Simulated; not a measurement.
# Where F_i (8-fold void) puts its levels in the gap of LiF (Fm-3m)

Charge states of F_i (8-fold void) in LiF (Fm-3m), set against the band edges. Model: a cell of 54 host atoms with 1 F put in.

Method: place-levels on HSE06 runs: charge-transition levels and formation energies with image-charge correction and potential alignment at the atomic sites; PAW set soft_1.

### 1. Starting point

The cell holds 55 atoms: 27 Li and 28 F. Cell: a = 8.499 Å, b = 8.499 Å, c = 8.499 Å, α = 60.0°, β = 60.0°, γ = 60.0°. It derives from LiF (space group Fm-3m). Nearest the centre at fractional (0.083, 0.750, 0.750): F55 at 0.00 Å, Li17 at 1.73 Å, F54 at 1.73 Å, F16 at 1.73 Å, F12 at 1.73 Å, Li5 at 1.73 Å, Li13 at 1.73 Å, Li35 at 1.73 Å.

Structure file:

```xyz
55
Lattice="0.0000 6.0099 6.0099 6.0099 0.0000 6.0099 6.0099 6.0099 0.0000" Properties=species:S:1:pos:R:3 pbc="T T T"
Li    0.0000    0.0000    0.0000
F     2.0033    2.0033    2.0033
Li    2.0033    2.0033    0.0000
F     4.0066    4.0066    2.0033
Li    4.0066    4.0066    0.0000
F     6.0099    6.0099    2.0033
Li    2.0033    0.0000    2.0033
F     4.0066    2.0033    4.0066
Li    4.0066    2.0033    2.0033
F     6.0099    4.0066    4.0066
Li    6.0099    4.0066    2.0033
F     8.0132    6.0099    4.0066
Li    4.0066    0.0000    4.0066
F     6.0099    2.0033    6.0099
Li    6.0099    2.0033    4.0066
F     8.0132    4.0066    6.0099
Li    8.0132    4.0066    4.0066
F    10.0165    6.0099    6.0099
Li    0.0000    2.0033    2.0033
F     2.0033    4.0066    4.0066
Li    2.0033    4.0066    2.0033
F     4.0066    6.0099    4.0066
Li    4.0066    6.0099    2.0033
F     6.0099    8.0132    4.0066
Li    2.0033    2.0033    4.0066
F     4.0066    4.0066    6.0099
Li    4.0066    4.0066    4.0066
F     6.0099    6.0099    6.0099
Li    6.0099    6.0099    4.0066
F     8.0132    8.0132    6.0099
Li    4.0066    2.0033    6.0099
F     6.0099    4.0066    8.0132
Li    6.0099    4.0066    6.0099
F     8.0132    6.0099    8.0132
Li    8.0132    6.0099    6.0099
F    10.0165    8.0132    8.0132
Li    0.0000    4.0066    4.0066
F     2.0033    6.0099    6.0099
Li    2.0033    6.0099    4.0066
F     4.0066    8.0132    6.0099
Li    4.0066    8.0132    4.0066
F     6.0099   10.0165    6.0099
Li    2.0033    4.0066    6.0099
F     4.0066    6.0099    8.0132
Li    4.0066    6.0099    6.0099
F     6.0099    8.0132    8.0132
Li    6.0099    8.0132    6.0099
F     8.0132   10.0165    8.0132
Li    4.0066    4.0066    8.0132
F     6.0099    6.0099   10.0165
Li    6.0099    6.0099    8.0132
F     8.0132    8.0132   10.0165
Li    8.0132    8.0132    8.0132
F    10.0165   10.0165   10.0165
F     9.0148    5.0082    5.0082
```

The host's dielectric constants go in as inputs: 2.09 for the electrons alone, 9.46 with the ions, from a response run on this crystal (DFPT, PBEsol) at that run's own cell.

The cell's shortest repeat is 8.5 Å.

### 2. The runs of each charge state

A transition level is the Fermi level at which two charge states cost the same, so each charge needs its own total energy, at its own relaxed structure.

Random displacements of about 0.05 Å break the site symmetry at the start, so that the relaxation can reach a distorted minimum if there is one. Forces are taken at one point at (¼, ¼, ¼). The cell holds 1 electron more than the neutral one, with a uniform background that keeps it neutral on the whole.

One state's input; the others differ in charge, spin, start and seed, and in occupations where the table says so.

File qm1.relax/input.yaml:

```yaml
crystal:
  lattice:
    - [0.0, 2.00329385, 2.00329385]
    - [2.00329385, 0.0, 2.00329385]
    - [2.00329385, 2.00329385, 0.0]
  atoms:
    - { symbol: Li, position: [0.0, 0.0, 0.0] }
    - { symbol: F, position: [0.5, 0.5, 0.5] }
  supercell: [3, 3, 3]
  defects: [{ interstitial: { symbol: F, position: [0.083333, 0.75, 0.75] } }]
total_charge: -1
basis:
  ecutwfc: 420
  xc_grid: 2
hamiltonian:
  xc: pbesol
  pseudopotentials: { kind: paw, paw: { folder: soft_1 }, xc_functional: pbe }
kpoints:
  mp_grid: { grid: [1, 1, 1], shift: [0.25, 0.25, 0.25] }
scf:
  occupations: { method: fixed }
  max_iter: 100
output:
  forces: true
  charged_corrections:
    epsilon: 2.09
    static_epsilon: 9.46
    defect_position: [0.083333, 0.75, 0.75]
relax:
  f_tol: 0.02
  max_steps: 60
  random_displacement: { amplitude: 0.05, seed: 909 }
checkpoint:
  write: "../qm1.relax.run"
  compress: false
  write_wavefunctions: true
  write_every: 100000
```

Run with:

```console
$ dft run input.yaml --threads 8 --pin off --max-ram 18841MiB --backend cpu --events-out ev --progress --plain --runs-dir out
```

Exact exchange opens the gap and lessens the self-interaction that spreads bound carriers; this run is a single point that starts from the saved hybrid relaxation.

The run of this state that the levels use, under HSE06:

File qm1.hybq/input.yaml:

```yaml
crystal:
  checkpoint: "../qm1.hrelax.run"
  host: checkpoint
total_charge: -1
basis:
  ecutwfc: 420
  xc_grid: 2
hamiltonian:
  xc: hse06
  pseudopotentials: { kind: paw, paw: { folder: soft_1 } }
kpoints:
  mp_grid: { grid: [1, 1, 1], shift: [0.25, 0.25, 0.25] }
scf:
  occupations: { method: fermi_dirac, width: 0.01 }
  max_iter: 100
output:
  forces: true
  charged_corrections:
    epsilon: 2.09
    static_epsilon: 9.46
    defect_position: [0.083333, 0.75, 0.75]
  eigenvalues: true
checkpoint:
  read: "../qm1.hrelax.run"
  write: "../qm1.hybq.run"
  compress: false
  write_wavefunctions: false
  write_every: 100000
```

Relaxations under PBEsol at one point at (¼, ¼, ¼); times on 8 threads of Arm Neoverse V2, shared host:

```csv
charge,moment (μB),occupations,outcome,steps,largest displacement against the far atoms (Å),time
−1,0,fixed,converged,6,0.47,11 s
0,1,fixed,converged,10,1.16,38 s
+1,0,fixed,not converged,-,-,11 s
+1,0,fermi-dirac,converged,20,1.01,41 s
```

Relaxations under HSE06 at the zone centre alone; times on 8 threads of Arm Neoverse V2, shared host:

```csv
charge,moment (μB),occupations,outcome,steps,largest displacement against the far atoms (Å),time
−1,0,fixed,converged,2,0.47,22 s
0,1,fixed,converged,5,1.16,2 min
+1,0,fermi-dirac,converged,5,1.01,60 s
```

Single points under HSE06 at one point at (¼, ¼, ¼); times on 8 threads of Arm Neoverse V2, shared host:

```csv
charge,moment (μB),occupations,outcome,time
−1,0,fermi-dirac,converged,28 s
0,1,fermi-dirac,converged,97 s
+1,0,fermi-dirac,converged,47 s
```

Distances (Å) from F55 to the nearest atoms after relaxation with HSE06:

```csv
charge,moment (μB),1.,2.,3.,4.,5.,6.
−1,0,Li 1.75,Li 1.75,Li 1.75,Li 1.75,F 2.19,F 2.20
0,1,Li 1.77,Li 1.77,F 1.82,Li 2.10,Li 2.10,F 2.18
+1,0,F 1.64,F 1.72,Li 1.83,Li 1.83,F 2.48,F 2.48
```

### 3. Levels against the band edges, HSE06, the zone centre alone

Exact exchange opens the gap and lessens the self-interaction that spreads bound carriers; this run is a single point that starts from the saved hybrid relaxation.

qm1.hyb/input.yaml, as its differences from qm1.hybq/input.yaml of step 2:

```diff
@@ -11,3 +11,3 @@
 kpoints:
-  mp_grid: { grid: [1, 1, 1], shift: [0.25, 0.25, 0.25] }
+  mp_grid: { grid: [1, 1, 1] }
 scf:
@@ -22,5 +22,7 @@
   eigenvalues: true
+  eigenstates: { localisation: true }
+  populations: true
 checkpoint:
   read: "../qm1.hrelax.run"
-  write: "../qm1.hybq.run"
+  write: "../qm1.hyb.run"
   compress: false
```

Run time: 13 s. Hardware: 8 threads of Arm Neoverse V2, shared host; peak memory 1 GiB.

File levels.hyb.yaml:

```yaml
host:
  run: host.hyb.run
states: [qm1.hyb.run, q0_M1.hyb.run, qp1.hyb.run]
geometry_from:
  qm1.hyb.run: qm1.hrelax.run
  q0_M1.hyb.run: q0_M1.hrelax.run
  qp1.hyb.run: qp1.hrelax.run
chemical_potentials:
  F:
    energy: -805.253989
    dataset: "<sha256 of the dataset>"
```

Run with:

```console
$ dft place-levels levels.hyb.yaml -- --threads 8 --pin off --max-ram 18841MiB
```

Numbers of over 12 decimals in the logs are rounded to 6 here.

What it wrote:

```text
(+1/0) 1.442 eV above the valence edge, 10.117 eV under the conduction edge
(0/-1) 3.812 eV above the valence edge, 7.746 eV under the conduction edge
formation energy of charge +1: +0.863 eV with the Fermi level at the valence edge
formation energy of charge 0: +2.304 eV with the Fermi level at the valence edge
formation energy of charge -1: +6.117 eV with the Fermi level at the valence edge
  edges by hse06, gap 11.559 eV; the host is sampled to repeats of 8.50 Å
[... the lines on each state left out ...]
```

The job ended after 0.15 s (8 threads).

Under HSE06 the gap is 11.56 eV, (+1/0) 1.44, (0/−1) 3.81 eV.

### 4. place-levels, HSE06, one point at (¼, ¼, ¼)

A charged cell interacts with its images and the background, and its potential has another zero than the host's. place-levels removes the first by a point-charge model, screened by the static dielectric constant since the ions have relaxed around the charge, and the second by comparing potentials at atoms far from the defect.

The host is a run of the defect-free crystal in the same cutoffs, grids and k-points, so that basis and sampling errors cancel in part in the differences. The host is run in a cell of 2 atoms on a matching mesh. Its band edges are searched through the zone by a band path, so the gap is smaller than, or equal to, that on the mesh. Chemical potentials are energies per atom of F (F2 molecule), run with the same functional and cutoff.

File levels.hybq.yaml:

```yaml
host:
  run: host.hybq.run
states: [qm1.hybq.run, q0_M1.hybq.run, qp1.hybq.run]
geometry_from:
  qm1.hybq.run: qm1.hrelax.run
  q0_M1.hybq.run: q0_M1.hrelax.run
  qp1.hybq.run: qp1.hrelax.run
chemical_potentials:
  F:
    energy: -805.253989
    dataset: "<sha256 of the dataset>"
```

Run with:

```console
$ dft place-levels levels.hybq.yaml -- --threads 8 --pin off --max-ram 18841MiB
```

What it wrote:

```text
[... repeated set-up lines and file paths are left out, and long positions are rounded to six places ...]
(+1/0) 1.448 eV above the valence edge, 10.103 eV under the conduction edge
(0/-1) 3.826 eV above the valence edge, 7.725 eV under the conduction edge
formation energy of charge +1: +0.883 eV with the Fermi level at the valence edge
formation energy of charge 0: +2.330 eV with the Fermi level at the valence edge
formation energy of charge -1: +6.156 eV with the Fermi level at the valence edge
  edges by hse06, gap 11.551 eV; the host is sampled to repeats of 8.50 Å
  the defect's cells are sampled to repeats of 8.50 Å, like sampling
  charge +1: -28238.7651 eV with its correction of +0.525 eV, at epsilon 9.46, aligned at sites: +0.2351 eV, mean over 22 atomic sites at or beyond 4.25 Å from the defect at [0.0833, 0.7500, 0.7500], with +0.000000 for the charge's moments and without [...]
  charge 0: +0.000 eV for its dipole among its images, +0.000 omitted
  charge -1: -28234.7291 eV with its correction of +0.204 eV, at epsilon 9.46, aligned at sites: +0.0865 eV, mean over 22 atomic sites at or beyond 4.25 Å from the defect at [0.0833, 0.7500, 0.7500], with +0.000000 for the charge's moments and without [...]
  of the host: (host) hybrid's levels can ripple along a path where its exchange mesh is coarse, and an extremum then takes the crest, of which none of its warnings tells: converge the edges in the exchange mesh (kpoints.mp_grid)
  of states[2] (qp1.hybq.run): how wide its charge is, is not read beside other atoms or cores, and a band state would take no correction. [...]
  of states[1] (q0_M1.hybq.run): its alignment with the host at atomic sites is doubtful: a part of the defect, F at [0.7194, 0.9498, 0.8324], stands 2.59 Å off the defect's place or the host's site by it, at or past 2.53 Å (0.6 of the 4.25 Å from which on [...]
  of states[0] (qm1.hybq.run): how wide its charge is, is not read beside other atoms or cores, and a band state would take no correction. [...]
```

Elapsed: 0.14 s, on 8 threads.

Under HSE06 the gap is 11.55 eV, (+1/0) 1.45, (0/−1) 3.83 eV; the stage before (HSE06, at other k-points) gave a gap of 11.56 eV and levels within 0.01 eV of these.

Levels between the charges placed, in eV above the valence top:

```csv
,gap (eV),(+1/0),(0/−1)
HSE06,11.55,1.45,3.83
```

Corrections by state:

```csv
charge,moment (μB),image terms and alignment (eV),band filling (eV),ε used,"over the lowest of its charge, as the program ranks them, band filling apart (eV)"
+1,0.0,0.525,-,9.46,0.000
0,1.0,0.000,-,-,0.000
−1,0.0,0.204,-,9.46,0.000
```

From the program's caveats on the states, each cut to its opening words:

- charge +1, −1: how wide its charge is, is not read beside other atoms or cores, and a band state would take no correction
- charge +1: its displacements don't fall off away from the defect: farther atoms stand 0.02 Å off the host's places
- charge 0 (1 μB): its alignment with the host at atomic sites is doubtful: a part of the defect, F at [0.7194, 0.9498, 0.8324], stands 2.59 Å off the defect's place or the [...]
- charge 0 (1 μB): its alignment with the host at atomic sites is doubtful: the mean over the far sites moves by +0.0911 eV from their farther parts to their nearer, more than [...]
- charge 0 (1 μB): its displacements don't fall off away from the defect: farther atoms stand 0.043 Å off the host's places
- charge 0 (1 μB): flagged: stability check not made
- charge −1: its alignment with the host at atomic sites is doubtful: the mean over the far sites moves by +0.2411 eV from their farther parts to their nearer, more than [...]

Chemical potentials of the elements' reference phases, run alike. Formation energies (elemental references), with the Fermi level at the valence top and at the conduction bottom (gap 11.55 eV):

```csv
charge,at valence top (eV),at conduction bottom (eV),correction included (eV)
+1,0.88,12.43,0.53
0,2.33,2.33,0.00
−1,6.16,-5.39,0.20
```

Fermi level (eV), lowest formation energy (eV) and a bar from the least value:
```
     0.00       0.88 ########################
     1.05       1.93 ############################
     2.10       2.33 ##############################
     3.15       2.33 ##############################
     4.20       1.96 #############################
     5.25       0.91 ########################
     6.30      -0.15 ####################
     7.35      -1.20 ################
     8.40      -2.25 ############
     9.45      -3.30 ########
    10.50      -4.35 ####
    11.55      -5.39
```

### 5. Cost and result

Levels between neighbouring charges, in eV above each run's own valence top:

```csv
,gap (eV),(+1/0),(0/−1),CPU time a state at this stage (restarts are quicker than cold starts)
"HSE06, zone centre alone",11.56,1.44,3.81,2.2 min
"HSE06, (¼, ¼, ¼)",11.55,1.45,3.83,6.9 min
```

### 6. Outcome

```yaml
gap_of_the_host: 11.55 eV (HSE06)
level_plus_1_over_0: 1.45 eV above the valence top
level_0_minus_1: 3.83 eV above the valence top
lowest_of_the_charges_placed_just_above_the_valence_top_0p02_ev: +1
lowest_of_the_charges_placed_just_below_the_conduction_bottom_0p02_ev: −1
lowest_formation_energy_at_mid_gap_of_the_charges_run_elemental_references: 0.38 eV
```

What this shows: Of the charges placed (−1, 0 and +1), the lowest changes at 1.45 eV (+1/0) and 3.83 eV (0/−1) above the valence top, in a gap of 11.55 eV. Charges above +1 and below −1 were not placed, so these runs say nothing of levels that involve them. States placed: +1 at 0 μB; 0 at 1 μB; −1 at 0 μB. Other spin states or structures, where not listed, weren't placed. At charge 0 and +1 the atom put in ends up to 1.1 Å from its starting place, so the name tells the start alone and the levels can join different sites. The program doubts the alignment of potentials for at least one state, a sign that the cell is small. Limits: one k-point off the zone centre stands for the whole zone; the images are only 8.5 Å apart; where a gas molecule sets a chemical potential or the host's formation energy, its binding is uncorrected.

[Logs are printed without paths, hosts, clocks, repeated set-up lines and the standing remarks that a program may print on its own settings, such as how far it seeks lower states.]

[Hosts, paths, dates, database ids (printed as entryN), source tags and the programs' standing remarks are cut or masked in the printed files.]

[Where a table of states has a column of steps, it counts the stored structures, which are thinned; the runs took as many ionic steps or more.]

[A defect's name tells the site on which it was built; relaxed atoms can leave that site.]

[For some hosts the program warned that the k-mesh of the response run may be too coarse for force constants and the static dielectric constant; such warnings are not shown here.]
